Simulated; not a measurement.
## Collinear magnetic orders of EuMg2

Does EuMg2 prefer parallel or opposed moments?

Calculated with an electronic-structure code; LDA with U = 6 eV on Eu f; plane-wave spin-polarised DFT, collinear, default PAW files, self-consistent single point.

This is a report of a sequence of runs, with most program output left out.

In doubt: couplings from runs with rigid moments are approximate, which bears on exchange couplings and what follows from them.

## Step 1: The starting structure

It takes space group Fd-3m (No. 227, cubic). Conventional cell: a = 8.887 Å, b = 8.887 Å, c = 8.887 Å, α = 90.00°, β = 90.00°, γ = 90.00°. Eu has 12 Mg at 3.68 Å and 4 Eu at 3.85 Å nearest. Nearest to Mg lie 6 Mg at 3.14 Å and 6 Eu at 3.68 Å. Farther neighbours are not listed.

## Step 2: Order 1, typed as ferro ++

The density is converged from the given moments; the state reached depends on that start.

All moments start parallel, the simplest order.

Contents of input.yaml:

```yaml
crystal:
  lattice:
    - [0.0, 4.4435054367, 4.4435054367]
    - [4.4435054367, 0.0, 4.4435054367]
    - [4.4435054367, 4.4435054367, 0.0]
  atoms:
    - { symbol: Eu, position: [0.0, 0.0, 0.0], spin: 7.0 }
    - { symbol: Eu, position: [0.25, 0.25, 0.25], spin: 7.0 }
    - { symbol: Mg, position: [0.625, 0.625, 0.625] }
    - { symbol: Mg, position: [0.625, 0.625, 0.125] }
    - { symbol: Mg, position: [0.625, 0.125, 0.625] }
    - { symbol: Mg, position: [0.125, 0.625, 0.625] }
magnetization:
  spin_polarized: true
kpoints:
  mp_grid: { grid: [10, 10, 10] }
hamiltonian:
  xc: lda
  hubbard:
    sites: [{ species: Eu, l: f, u_eff: 6.0 }]
    projectors: ortho-atomic
scf:
  occupations: { method: fermi_dirac, width: 0.1 }
checkpoint:
  write: ground.run
  compress: false
  write_wavefunctions: false
  write_every: 100000
```

Started as:

```bash
$ dft run input.yaml --threads 4 --pin off --max-ram 8192MiB --backend cpu --events-out ev --progress --plain --runs-dir out
```

Elapsed: 35 s, on 4 threads of Arm Neoverse V2, shared host; peak memory 1.1 GiB; 2.1 min of CPU time.

Site moment by atom:

```csv
atom,site moment (μB)
Eu1,7.06
Eu2,7.06
Mg3,0.02
Mg4,0.02
Mg5,0.02
Mg6,0.02
```

The run ends ferromagnetic, with moments up to 7.06 μB.

## Step 3: Start 2: antiferro +−

Now an order with opposed moments, at the same cutoff and smearing.

Edit input.yaml of step 2 so:

```diff
@@ -7,3 +7,3 @@
     - { symbol: Eu, position: [0.0, 0.0, 0.0], spin: 7.0 }
-    - { symbol: Eu, position: [0.25, 0.25, 0.25], spin: 7.0 }
+    - { symbol: Eu, position: [0.25, 0.25, 0.25], spin: -7.0 }
     - { symbol: Mg, position: [0.625, 0.625, 0.625] }
```

Run time: 46 s. Hardware: 4 threads; peak memory 1.2 GiB.

Site moment by atom:

```csv
atom,site moment (μB)
Eu1,7.01
Eu2,-7.01
Mg3,0.00
Mg4,0.00
Mg5,0.00
Mg6,0.00
```

The run ends antiferromagnetic, with moments up to 7.01 μB, 4.27 meV an atom above the first run in free energy.

## Step 4: Start 3: antiferro q=(0,0,1/2) +−+−

Wavevectors q are in fractions of the reciprocal vectors of the first cell as typed.

This order needs a doubled cell of 12 atoms.

input.yaml, the sections that differ from step 3:

```yaml
crystal:
  lattice:
    - [0.0, 4.4435054367, 4.4435054367]
    - [4.4435054367, 0.0, 4.4435054367]
    - [8.8870108734, 8.8870108734, 0.0]
  atoms:
    - { symbol: Eu, position: [0.0, 0.0, 0.0], spin: 7.0 }
    - { symbol: Eu, position: [0.0, 0.0, 0.5], spin: -7.0 }
    - { symbol: Eu, position: [0.25, 0.25, 0.125], spin: 7.0 }
    - { symbol: Eu, position: [0.25, 0.25, 0.625], spin: -7.0 }
    - { symbol: Mg, position: [0.625, 0.625, 0.3125] }
    - { symbol: Mg, position: [0.625, 0.625, 0.8125] }
    - { symbol: Mg, position: [0.625, 0.625, 0.0625] }
    - { symbol: Mg, position: [0.625, 0.625, 0.5625] }
    - { symbol: Mg, position: [0.625, 0.125, 0.3125] }
    - { symbol: Mg, position: [0.625, 0.125, 0.8125] }
    - { symbol: Mg, position: [0.125, 0.625, 0.3125] }
    - { symbol: Mg, position: [0.125, 0.625, 0.8125] }
kpoints:
  mp_grid: { grid: [10, 10, 5] }
# magnetization, hamiltonian, scf, checkpoint: as in step 3
```

Elapsed: 2.7 min, on 4 threads; peak memory 3.5 GiB; 11 min of CPU time.

Site moment by atom:

| atom | site moment (μB) |
| --- | --- |
| Eu1 | 7.05 |
| Eu2 | -7.05 |
| Eu3 | 7.05 |
| Eu4 | -7.05 |
| Mg5 | 0.00 |
| Mg6 | 0.00 |
| Mg7 | 0.01 |
| Mg8 | -0.01 |
| Mg9 | 0.00 |
| Mg10 | 0.00 |
| Mg11 | 0.00 |
| Mg12 | 0.00 |

The run ends antiferromagnetic, with moments up to 7.05 μB, 1.37 meV an atom above the first run in free energy.

## Step 5: Run 4 (antiferro q=(0,1/2,1/2) +−+−)

This order needs a doubled cell of 12 atoms.

This run holds the same structure in another cell (b 6.284 → 12.568 Å, c 12.568 → 10.884 Å, α 60.0 → 30.0°, β 60.0 → 54.7°).

input.yaml, the sections that differ from step 4:

```yaml
crystal:
  lattice:
    - [0.0, 4.4435054367, 4.4435054367]
    - [8.8870108734, 0.0, 8.8870108734]
    - [8.8870108734, 4.4435054367, 4.4435054367]
  atoms:
    - { symbol: Eu, position: [0.0, 0.0, 0.0], spin: 7.0 }
    - { symbol: Eu, position: [0.0, 0.5, 0.0], spin: -7.0 }
    - { symbol: Eu, position: [0.25, 0.0, 0.25], spin: 7.0 }
    - { symbol: Eu, position: [0.25, 0.5, 0.25], spin: -7.0 }
    - { symbol: Mg, position: [0.625, 0.0, 0.625] }
    - { symbol: Mg, position: [0.625, 0.5, 0.625] }
    - { symbol: Mg, position: [0.625, 0.25, 0.125] }
    - { symbol: Mg, position: [0.625, 0.75, 0.125] }
    - { symbol: Mg, position: [0.625, 0.75, 0.625] }
    - { symbol: Mg, position: [0.625, 0.25, 0.625] }
    - { symbol: Mg, position: [0.125, 0.0, 0.625] }
    - { symbol: Mg, position: [0.125, 0.5, 0.625] }
kpoints:
  mp_grid: { grid: [10, 5, 10] }
# magnetization, hamiltonian, scf, checkpoint: as in step 4
```

The job ended after 4.9 min (4 threads; peak memory 5.7 GiB).

The run was cut off at its time limit.

The program's message: “Error: SIGTERM received: cancelled by the caller after 5 completed SCF iterations”

## Step 6: Ranking

Lowest of the starts tried; no proof of the ground state. Ranking, by row:

```csv
typed order,final state,order kept,energy over the lowest (meV an atom),energy (meV a magnetic atom),largest moment (μB),net moment (μB a cell),atoms
ferro ++,ferromagnetic,yes,0,0,7.065,14.74,6
"antiferro q=(0,0,1/2) +-+-",antiferromagnetic,yes,1.368,4.104,7.045,0,12
antiferro +-,antiferromagnetic,yes,4.267,12.8,7.012,0,6
```

## Step 7: Do the couplings give these energies?

Couplings from a run on the lowest state (rigid moments), the nearest shells, then any above a tenth of the largest J:

```
 pair  distance (Å)  mean J (meV)  range within the shell (meV)
Eu–Eu          3.85          1.24                             0
Eu–Eu          6.28       -0.0924                             0
Eu–Eu          7.37         0.183                             0
Eu–Eu          8.89       -0.0190                             0
Eu–Eu          9.68       0.00272                             0
```

With E = −Σ J e·e over ordered pairs, summed pair by pair out to 10.88 Å, the orders cost (meV a magnetic atom):

```csv
typed order,self-consistent,from the couplings
ferro ++,0.0,0.0
"antiferro q=(0,0,1/2) +-+-",4.1,4.4
antiferro +-,12.8,14.4
```

## Step 8: What came out

* lowest state found: ferromagnetic (typed ferro ++)
* largest site moment in that state: 7.06 μB
* net moment a cell in that state: 14.7 μB
* next state: antiferromagnetic, 4.10 meV a magnetic atom higher

In words: Of the runs that finished, the ferromagnetic state from the start «ferro ++» lies lowest, with moments up to 7.06 μB, 4.1 meV a magnetic atom below the next, an antiferromagnetic state. The moments on Eu change by no more than 1 % between the orders, so they keep their size. The couplings rank the orders as the self-consistent runs do; the largest miss is 1.58 meV, on an order at 12.8 meV. Not in the ranking, since the run did not finish: «antiferro q=(0,1/2,1/2) +−+−».

What this leaves open: Only free energies at a smearing of 0.1 eV are compared; with states at the Fermi level the differences shift at zero width. Only 3 distinct collinear end states were compared; further patterns, canted and longer-period orders are not in the ranking. The cell is a computed entry of a database, at its computed volume; whether it is the phase that this substance takes at low temperature was not checked, so the results belong to this structure alone. The 4f shell is half filled, so it carries no orbital moment to first order.

[Logs and program files are shortened in this print: banners, set-up blocks, solver, clock and traceback lines can be left out without a mark of their own.]

[Logs are printed without paths, hosts, clocks, repeated set-up lines and the standing remarks that a program may print on its own settings, such as how far it seeks lower states.]

[Hosts, paths, dates, database ids (printed as entryN), source tags and the programs' standing remarks are cut or masked in the printed files.]

[Where a cell is said to come from a database of computed structures, the database is the Materials Project.]
